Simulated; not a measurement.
# MgTe (F-43m): phonons and vibrational spectra, part 3 of 3

Task: relax MgTe (F-43m), then find its harmonic phonons.

DFT PBE+D3(BJ), scalar-relativistic, plane waves, PAW; PAW set soft_1.

So far. Step 3 (Tight relaxation): The forces vanish by symmetry and the pressure is -0.009 GPa, within the tolerances set. The cell now holds 32.95 Å³/atom. Step 4 (Linear response at the zone centre): Before it was imposed, the acoustic sum rule was missed by 6.4e-4 eV/Å² and the charge sum rule by 7.1e-4 e. Small misses are needed for a sound result but don't prove that mesh and cutoff are converged. The lowest optical mode is real, 245 cm⁻¹. The relaxed cell has a = 6.412 Å (conventional setting).

## (5) The dispersion

Stability and thermal properties need the whole zone. Linear response on a 4×4×4 q mesh gives force constants as far as a supercell of that size would, and the tensors from the zone-centre run are typed in so that the long-range dipole term is interpolated apart.

Contents of input.yaml:

```yaml
crystal:
  lattice:
    - [0.0, 3.205848727, 3.205848727]
    - [3.205848727, 0.0, 3.205848727]
    - [3.205848727, 3.205848727, 0.0]
  atoms:
    - { symbol: Mg, position: [0.0, 0.0, 0.0] }
    - { symbol: Te, position: [0.75, 0.75, 0.75] }
kpoints:
  mp_grid: { grid: [8, 8, 8] }
hamiltonian:
  xc: pbe
  dispersion: d3bj
  pseudopotentials: { kind: paw, paw: { folder: soft_1 } }
scf:
  occupations: { method: fixed }
output:
  eigenvalues: true
phonons:
  method: dfpt
  qmesh: [4, 4, 4]
  temperatures: { t_max: 1000, t_step: 50 }
  qpath:
    path:
      - [[0.0, 0.0, 0.0], [-0.5, -0.5, 0.0], [-0.375, -0.375, 0.25]]
      - [[-0.375, 0.0, 0.375], [0.0, 0.0, 0.0], [0.0, 0.0, 0.5], [-0.5, -0.25, 0.25], [-0.5, -0.5, 0.0]]
    npoints: 10
  non_analytic_term:
    high_frequency_dielectric_tensor: [[5.5175, 0.0, 0.0], [0.0, 5.5175, 0.0], [0.0, 0.0, 5.5175]]
    born_effective_charges:
      - { species: Mg, tensor: [[1.8989, 0.0, 0.0], [0.0, 1.8989, 0.0], [0.0, 0.0, 1.8989]] }
      - { species: Te, tensor: [[-1.8989, 0.0, 0.0], [0.0, -1.8989, 0.0], [0.0, 0.0, -1.8989]] }
    source: "zone-centre run at this cell"
```

Command:

```
dft run input.yaml --threads 4 --pin off --max-ram 10240MiB --backend cpu --events-out ev --progress --plain --runs-dir out
```

Numbers of over 12 decimals in the logs are rounded to 6 here.

What it wrote:

```text
Warning: phonons: the dynamical matrix that this run interpolates holds no multipole term above the dipole-dipole one, and a site of this crystal is no centre of inversion, so its interpolated transverse optical and acoustic branches and sound speeds can stay off near Gamma, and the density of states and the thermodynamics with them. What a run solves at a wave vector of phonons.qpoints, Gamma apart, where the deck admits one, is free of this, and under fd what a larger phonons.supercell samples
[...]
Crystal: 2 atoms, lattice volume = 65.896 Å³
Basis set: ecut = 420 eV, 1243 PW (Γ), exchange–correlation on 64×64×64 points (8 copies of the dense FFT grid, shifted against one another)
Bands: 17, of which v1, the nominal top of the filled ones, is band 13 counted from 1 (12 counted from 0)
Symmetry: 24 space group operations
k-points: 29 of 512 (time reversal used)
[...]
SCF iter   1: F=—  HF=-8906.211982 eV  |F-HF|=—  |Δ(HF+E_count)|=         —  Δρ=2.77e-2  dr2=3.62e-1  ethr=3.10e-3  ⟨swp⟩=5.0  Hψ=2440  notcnv=0  defer=53
[...]
SCF iter   9: F=-8906.200168 eV  HF=-8906.200168 eV  |F-HF|=1.82e-12  |Δ(HF+E_count)|=  1.35e-10  Δρ=6.36e-8  dr2=2.02e-12  ethr=1.00e-12  ⟨swp⟩=11.7  Hψ=3422  notcnv=0
SCF 1 converged in 9 iterations: F = -8906.200168 eV  dr2 = 2.02e-12
[...]
NSCF: frozen V_eff on 29 k-points
[...]
DFPT response loops at q = (0, 0, 0) (fractional): preconditioner auto → none (the input reference at scf.mixing.eps_inf says where Resta's filter doesn't serve); β = 0.50; Broyden in place of MSR1
[...]
SCF converged after 9 iterations
Free energy (F): -8906.200168 eV
[...]
Internal energy: -8906.200168 eV  (E = F + TS)
E sigma→0 (E₀):  -8906.200168 eV
Fermi energy:    4.509815 eV
[...]
--- Band table (eV; the first three rows and the last of 29) ---
  k-point 0: bands = [... 9 lower, -5.7572, 4.5098, 4.5098, 4.5098, 7.0382, 10.0180, 10.0180, 10.0180]
  k-point 1: bands = [... 9 lower, -5.6788, 3.7203, 4.4371, 4.4371, 7.6857, 9.9683, 10.1907, 10.1907]
  k-point 2: bands = [... 9 lower, -5.4742, 2.4953, 4.2776, 4.2776, 8.0450, 10.3499, 10.3499, 10.7023]
  k-point 28: bands = [... 9 lower, -4.9166, 1.7709, 2.5767, 3.0195, 9.0945, 10.2557, 10.7667, 10.9406]
--- Phonons (Γ-DFPT): 2 representative perturbations + reference (Σ response iterations 6) ---
  ASR residual: 8.587e-5 → 0.000e0 eV/Å²; symmetrization residual: 3.751e-6 eV/Å²
[...]
ASR residual per site (eV/Å²): 6.85e-5 8.59e-5
  Γ frequencies (cm⁻¹): 0.00 0.00 0.00 245.07 245.07 245.07
--- Phonons (arbitrary-q DFPT): 8 irreducible q on the 4×4×4 mesh ---
  q = [0.0000, 0.0000, 0.0000] (star 1, of the zone-centre solve; hermiticity 1.66e-6, symmetrization 5.92e-12): -0.00 -0.00 0.00 245.07 245.07 245.07
  q = [0.0000, 0.0000, 0.2500] (star 8, 2 solved perturbations on 288 of 512 k-point pairs; hermiticity 1.79e-6, symmetrization 5.15e-12): 28.46 28.46 82.05 242.75 242.75 282.50
[...]
q = [0.0000, 0.2500, 0.2500] (star 6, 4 solved perturbations in 528 linear systems a pass and spin channel, the states on 164 of 512 k-point pairs; hermiticity 2.52e-6, symmetrization 4.10e-13): 41.47 41.47 84.45 238.74 238.74 287.46
[...]
sum rule: each row above includes the acoustic sum rule's correction from the zone centre's row sums; it moved no ω² by more than (0.88 cm⁻¹)²
  mesh force constants: q→R imaginary residual 6.11e-18; ASR residual 8.587e-5 → 0.000e0 eV/Å²; symmetrization residual 1.776e-15 eV/Å²
  interpolated dispersion: 63 rows × 6 modes
  density of states and harmonic sums: on the 20×20×20 q-mesh, interpolated from the force constants of a 4×4×4 supercell (with the dipole–dipole term of supplied tensors)
  largest difference from the sums on the solved wave vectors: F 1.19e-2 eV, S 1.59e-5 and C_V 4.00e-6 eV/K
  zero-point energy: 0.059317 eV/cell   skipped modes (ω ≤ 0): 3   left out of the sums: 6.25e-5 of the cell's modes: C_V's classical limit lies that fraction below 3 k_B per atom; for a crystal, a wire or a layer, F and S can be off by more, and a phonons.interpolated_qmesh denser along its periods is the remedy for the sampling
```

Run time: 93 s. Hardware: 4 threads of Arm Neoverse V2, shared host; peak memory 1.5 GiB; 6.1 min of CPU time.

Numbers from this step:

```
sum-rule residual before enforcement                       : 8.59e-5 eV/Å²
lowest frequency on the path                               : 0 cm⁻¹
highest frequency on the path or at a solved wavevector    : 289.8 cm⁻¹
mean frequency                                             : 159.5 cm⁻¹
Debye temperature (second moment)                          : 345 K
logarithmic mean frequency                                 : 124.1 cm⁻¹
lowest mode on the q mesh (acoustic modes at Γ apart)      : 28.46 cm⁻¹
zero-point energy per atom                                 : 29.66 meV
heat capacity at 300 K                                     : 23.40 J/(mol atoms K)
vibrational entropy at 300 K                               : 38.68 J/(mol atoms K)
edges of the widest gap between branches, on path and mesh : 122.7, 235.9 cm⁻¹
```

Frequencies (cm⁻¹) solved at each irreducible wavevector; negative means imaginary. Frequencies by wavevector, by row:

| q in reciprocal lattice units | star | mode 1 | mode 2 | mode 3 | mode 4 | mode 5 | mode 6 |
| --- | --- | --- | --- | --- | --- | --- | --- |
| 0 0 0 | 1 | 0 | 0 | 0 | 245.1 | 245.1 | 245.1 |
| 0 0 0.25 | 8 | 28.5 | 28.5 | 82 | 242.8 | 242.8 | 282.5 |
| 0 0 -0.5 | 4 | 35 | 35 | 118.2 | 242.3 | 242.3 | 273.9 |
| 0 0.25 0.25 | 6 | 41.5 | 41.5 | 84.5 | 238.7 | 238.7 | 287.5 |
| 0 0.25 -0.5 | 24 | 45.7 | 65.2 | 112.1 | 238.1 | 240.6 | 270.9 |
| 0 0.25 -0.25 | 12 | 40.9 | 66 | 103 | 240.4 | 242.4 | 267.5 |
| 0 -0.5 -0.5 | 3 | 48.8 | 48.8 | 122.7 | 236 | 236 | 286.2 |
| 0.25 -0.5 -0.25 | 6 | 64 | 68.3 | 115.6 | 237.1 | 243.5 | 260.3 |

Interpolated from a 4×4×4 q mesh, with the LO-TO term (at Γ the limit along the path; where Γ stands inside the path, tables give the limit on arrival). Phonon branches along the path, in cm⁻¹:

```
    point  branch 1  branch 2  branch 3  branch 4  branch 5  branch 6
        Γ         0         0         0       245       245       290
  halfway        42        42        84       239       239       288
        X        49        49       123       236       236       286
  halfway        48        58       121       236       236       281
        U        48        70       117       237       238       270
jump to K        48        70       117       237       238       270
  halfway        33        55        86       242       245       275
        Γ         0         0         0       245       245       290
  halfway        28        28        82       243       243       282
        L        35        35       118       242       242       274
  halfway        47        63       114       238       243       265
        W        64        68       116       237       244       260
  halfway        56        59       120       237       238       275
        X        49        49       123       236       236       286
```

The phonon branches as a text plot (rows in cm⁻¹):

```
    284 |***************         **************               ***
    272 |               **** ****              *******      **
    260 |                   *                         ******
    248 |****                *******************************
    235 |    *******************                    *************
    223 |
    211 |
    199 |
    187 |
    175 |
    163 |
    151 |
    139 |
    127 |           ****                                       **
    115 |         **    *****                  ****************
    103 |       **           ***              *
     91 |                       *            *
     78 |      *           *     *          *
     66 |    **         *** ****           *          ********
     54 |   *    *******        * **      *         ** **    ****
     42 |  *   **       ******** *  *    *        *****
     30 |   ***                 ****        *******
     18 | **                      ****  ****
      6 |**                          ****
         Γ           X  U|K            Γ         L        W     X
```

Tetrahedra on a 20×20×20 mesh, mean over bins of 5 cm-1. Interpolated from a 4×4×4 q mesh. Phonon density of states against wavenumber; read off at these points:

| wavenumber (cm⁻¹) | phonon density of states (1/cm⁻¹/cell) |
| --- | --- |
| 2 | 8.0e-5 |
| 12 | 0.00196 |
| 18 | 0.00392 |
| 28 | 0.0109 |
| 32 | 0.0194 |
| 42 | 0.0524 |
| 48 | 0.0737 |
| 58 | 0.0451 |
| 68 | 0.0448 |
| 72 | 0.0128 |
| 82 | 0.00558 |
| 88 | 0.0071 |
| 98 | 0.0119 |
| 102 | 0.0164 |
| 112 | 0.0653 |
| 122 | 0.00369 |
| 128 | 0 |
| 138 | 0 |
| 142 | 0 |
| 152 | 0 |
| 158 | 0 |
| 168 | 0 |
| 172 | 0 |
| 182 | 0 |
| 192 | 0 |
| 198 | 0 |
| 208 | 0 |
| 212 | 0 |
| 222 | 0 |
| 228 | 0 |
| 238 | 0.175 |
| 242 | 0.224 |
| 248 | 4.9e-4 |
| 252 | 0 |
| 262 | 0.0197 |
| 268 | 0.0576 |
| 278 | 0.0340 |
| 282 | 0.0286 |
| 292 | 0 |

The partial phonon density of states has structure finer than the step of the table below, so its rows give means over 10 cm⁻¹, whole bins alone (the curve runs from -10 to 308 cm⁻¹). Peaks (cm⁻¹: height): Mg 240.2: 0.170, 268.2: 0.0511; Te 48.0: 0.0616, 114.1: 0.0628, 240.2: 0.0333.

Phonopy on the run's constants, 15x15x15 mesh, Gaussian sigma 2.3 cm-1. Interpolated from a 4×4×4 q mesh. Table of partial phonon density of states by wavenumber; means over each step; values in 1/cm⁻¹/cell:

| wavenumber (cm⁻¹) | Mg | Te |
| --- | --- | --- |
| 0 | 2.5e-5 | 1.2e-4 |
| 10 | 2.3e-4 | 0.00119 |
| 20 | 9.1e-4 | 0.00475 |
| 30 | 0.00276 | 0.0145 |
| 40 | 0.00768 | 0.0397 |
| 50 | 0.0105 | 0.0526 |
| 60 | 0.00724 | 0.0365 |
| 70 | 0.00468 | 0.0242 |
| 80 | 6.1e-4 | 0.00496 |
| 90 | 6.9e-4 | 0.00740 |
| 100 | 8.9e-4 | 0.0135 |
| 110 | 0.00118 | 0.0396 |
| 120 | 3.2e-4 | 0.0231 |
| 130 | 5.5e-7 | 1.9e-4 |
| 140 | 0 | 0 |
| 150 | 0 | 0 |
| 160 | 0 | 0 |
| 170 | 0 | 0 |
| 180 | 0 | 0 |
| 190 | 0 | 0 |
| 200 | 0 | 0 |
| 210 | 0 | 0 |
| 220 | 0 | 0 |
| 230 | 0.0129 | 0.00276 |
| 240 | 0.136 | 0.0268 |
| 250 | 0.0190 | 0.00355 |
| 260 | 0.0132 | 2.8e-4 |
| 270 | 0.0455 | 0.00163 |
| 280 | 0.0290 | 0.00198 |
| 290 | 0.00744 | 8.3e-4 |
| 300 | 1.1e-5 | 1.8e-6 |

Second derivatives of the energy by pair, one row for each kind of neighbour of each atom listed. Each entry sums the pair over the periodic images of the supercell that the q mesh stands for, and in a polar crystal it holds the long-range dipole part too. Force constants by pair, by row:

```
atom  neighbour  distance (Å)  third of the trace (eV/Å²)  along the pair's line (eV/Å²)
 Mg1     itself             0                       5.025                              –
 Mg1         Te         2.776                      -1.224                         -3.259
 Mg1         Mg         4.534                     6.00e-4                        -0.3085
 Mg1         Te         5.316                     -0.0124                         0.0873
 Mg1         Mg         6.412                     -0.0052                        -0.0462
 Mg1         Te         6.987                      0.0249                         0.1124
 Te2     itself             0                       5.881                              –
 Te2         Mg         2.776                      -1.224                         -3.259
 Te2         Te         4.534                     -0.0832                        -0.3693
 Te2         Mg         5.316                     -0.0124                         0.0873
 Te2         Te         6.412                      0.0035                        -0.0286
 Te2         Mg         6.987                      0.0249                         0.1124
```

Harmonic thermodynamic functions per atom, from the density of states. Interpolated from a 4×4×4 q mesh. Thermodynamic functions, by row:

```
T (K)  F_vib (meV/atom)  S (J/mol-atom/K)  C_V (J/mol-atom/K)
    0             29.66                 0                   0
   50             28.19             7.438               9.575
  100                22             16.19               16.05
  200             -2.13             29.49               21.75
  300            -37.72             38.68                23.4
  400            -81.51             45.52               24.05
  500            -131.6             50.92               24.36
  600            -186.7             55.38               24.54
  700            -246.1             59.17               24.64
  800            -309.2             62.47               24.71
  900            -375.5             65.38               24.76
 1000            -444.6             67.99                24.8
```

Harmonic mean-square displacement, third of the trace. Interpolated from a 4×4×4 q mesh. Mean square displacements, by row:

| T (K) | Mg1 U_eq (Å²) | Te2 U_eq (Å²) |
| --- | --- | --- |
| 0 | 0.00422 | 0.00211 |
| 100 | 0.00906 | 0.00688 |
| 300 | 0.02347 | 0.01983 |
| 600 | 0.04613 | 0.0395 |

Symmetry leaves 8 wavevectors to solve. The lowest mode among them, the acoustic zeros apart, lies at q = (0, 0, 0.25) and is real, 28.5 cm⁻¹.

## (6) Isotope substitution, element Mg, natural mass 24.305 amu

An isotope changes the mass and not the force constants, so no new electronic calculation is needed; the shifts show which modes move this element.

The same force constants with the mass of Mg changed from 24.305 to 25.983 u (phonopy, no LO-TO term). Both lists are sorted by frequency; levels can cross, so a row need not hold one and the same mode. Modes under 3 cm⁻¹ are left out. Isotope shifts, by row:

```csv
q,rank,natural mass (cm⁻¹),changed mass (cm⁻¹)
0 0 0,4,245.1,238.3
0 0 0,5,245.1,238.3
0 0 0,6,245.1,238.3
0 0 0.25,1,28.46,28.31
0 0 0.25,2,28.46,28.31
0 0 0.25,3,82.05,81.76
0 0 0.25,4,242.8,236.1
0 0 0.25,5,242.8,236.1
0 0 0.25,6,282.5,274.2
0 0 -0.5,1,34.98,34.79
0 0 -0.5,2,34.98,34.79
0 0 -0.5,3,118.2,118
0 0 -0.5,4,242.3,235.6
0 0 -0.5,5,242.3,235.6
0 0 -0.5,6,273.9,265.1
0 0.25 0.25,1,41.47,41.23
0 0.25 0.25,2,41.47,41.23
0 0.25 0.25,3,84.45,84.18
0 0.25 0.25,4,238.7,232.2
0 0.25 0.25,5,238.7,232.2
0 0.25 0.25,6,287.5,278.9
```

A mode of this element alone would shift by -3.28 %. The highest zone-centre frequency without the field goes from 245.1 to 238.3 cm⁻¹ (-2.8 %). The product of the frequency ratios over all optical modes at Γ is 0.920; the product rule, (m/m′)^(3k/2) (M′/M)^(3/2) with k = 1 such atoms and M the mass of the cell, gives 0.920.

## (7) Another isotope, element Te, natural mass 127.6 amu

The same for Te, from 127.60 to 129.91 u.

The same force constants with the mass of Te changed from 127.600 to 129.906 u (phonopy, no LO-TO term). Both lists are sorted by frequency; levels can cross, so a row need not hold one and the same mode. Modes under 3 cm⁻¹ are left out. Isotope shifts, by row:

```
          q  rank  natural mass (cm⁻¹)  changed mass (cm⁻¹)
      0 0 0     4                245.1                244.7
      0 0 0     5                245.1                244.7
      0 0 0     6                245.1                244.7
   0 0 0.25     1                28.46                28.25
   0 0 0.25     2                28.46                28.25
   0 0 0.25     3                82.05                 81.4
   0 0 0.25     4                242.8                242.4
   0 0 0.25     5                242.8                242.4
   0 0 0.25     6                282.5                282.2
   0 0 -0.5     1                34.98                34.72
   0 0 -0.5     2                34.98                34.72
   0 0 -0.5     3                118.2                117.1
   0 0 -0.5     4                242.3                241.9
   0 0 -0.5     5                242.3                241.9
   0 0 -0.5     6                273.9                273.9
0 0.25 0.25     1                41.47                41.16
0 0.25 0.25     2                41.47                41.16
0 0.25 0.25     3                84.45                83.77
0 0.25 0.25     4                238.7                238.4
0 0.25 0.25     5                238.7                238.4
0 0.25 0.25     6                287.5                287.2
```

A mode of this element alone would shift by -0.89 %. The highest zone-centre frequency without the field goes from 245.1 to 244.7 cm⁻¹ (-0.1 %). The product of the frequency ratios over all optical modes at Γ is 0.996; the product rule, (m/m′)^(3k/2) (M′/M)^(3/2) with k = 1 such atoms and M the mass of the cell, gives 0.996.

## (8) Outcome

```json
{
  "space group after relaxation (within 0.01 Å)": "F-43m",
  "volume per atom": "32.9 Å³",
  "gap on the k-mesh": "2.53 eV",
  "highest optical mode at the zone centre (no LO-TO term)": "245 cm⁻¹",
  "top of the zone-centre spectrum with the field": "290 cm⁻¹",
  "lowest optical zone-centre mode": "245 cm⁻¹",
  "mean high-frequency dielectric constant": "5.52",
  "mean static dielectric constant": "7.71",
  "largest Born charge (third of the trace)": "1.90 e",
  "lowest mode on the q mesh (acoustic modes at Γ apart)": "28.5 cm⁻¹",
  "highest frequency on the path or at a solved wavevector": "290 cm⁻¹",
  "zero-point energy per atom": "29.7 meV",
  "heat capacity at 300 K": "23.4 J/(mol atoms K)",
  "vibrational entropy at 300 K": "38.7 J/(mol atoms K)",
  "Debye temperature (second moment)": "345 K",
  "imaginary modes on the 4×4×4 q mesh": "none"
}
```

What this shows: The structure is a minimum as far as tested: no mode is imaginary at the 8 irreducible wavevectors of the 4×4×4 mesh, and the softest away from the acoustic zeros lies at 28 cm⁻¹. Without the field, the optical modes at Γ form one degenerate level at 245 cm⁻¹. The highest mode in this list at Γ, 245.1 cm⁻¹, is mostly motion of Mg (84 % of the kinetic energy). With the macroscopic field of the longitudinal modes the top of the zone-centre spectrum lies at 290 cm⁻¹, against 245 cm⁻¹ without it. Lattice motion raises the mean dielectric constant from 5.518 to 7.713. The strongest infrared line is at 245 cm⁻¹. Averaged over orientations, the strongest Raman line at 532 nm and 300 K is at 245 cm⁻¹, among the modes without the field; their longitudinal partners can be Raman active too. On the path and the mesh, the widest gap between branches runs from 123 to 236 cm⁻¹. The program warns that the interpolation holds no quadrupole term, so branches close to Γ can be off in this crystal. Spin-orbit coupling is left out, which can matter for the heavy elements here. In the phonons the program treats the change of the C6 weights of the dispersion term with coordination only in part. These are harmonic frequencies at zero temperature: anharmonic shifts, linewidths and thermal expansion are left out.

[Logs are printed without paths, hosts, clocks, repeated set-up lines and the standing remarks that a program may print on its own settings, such as how far it seeks lower states.]

[Hosts, paths, dates, database ids (printed as entryN), source tags and the programs' standing remarks are cut or masked in the printed files.]
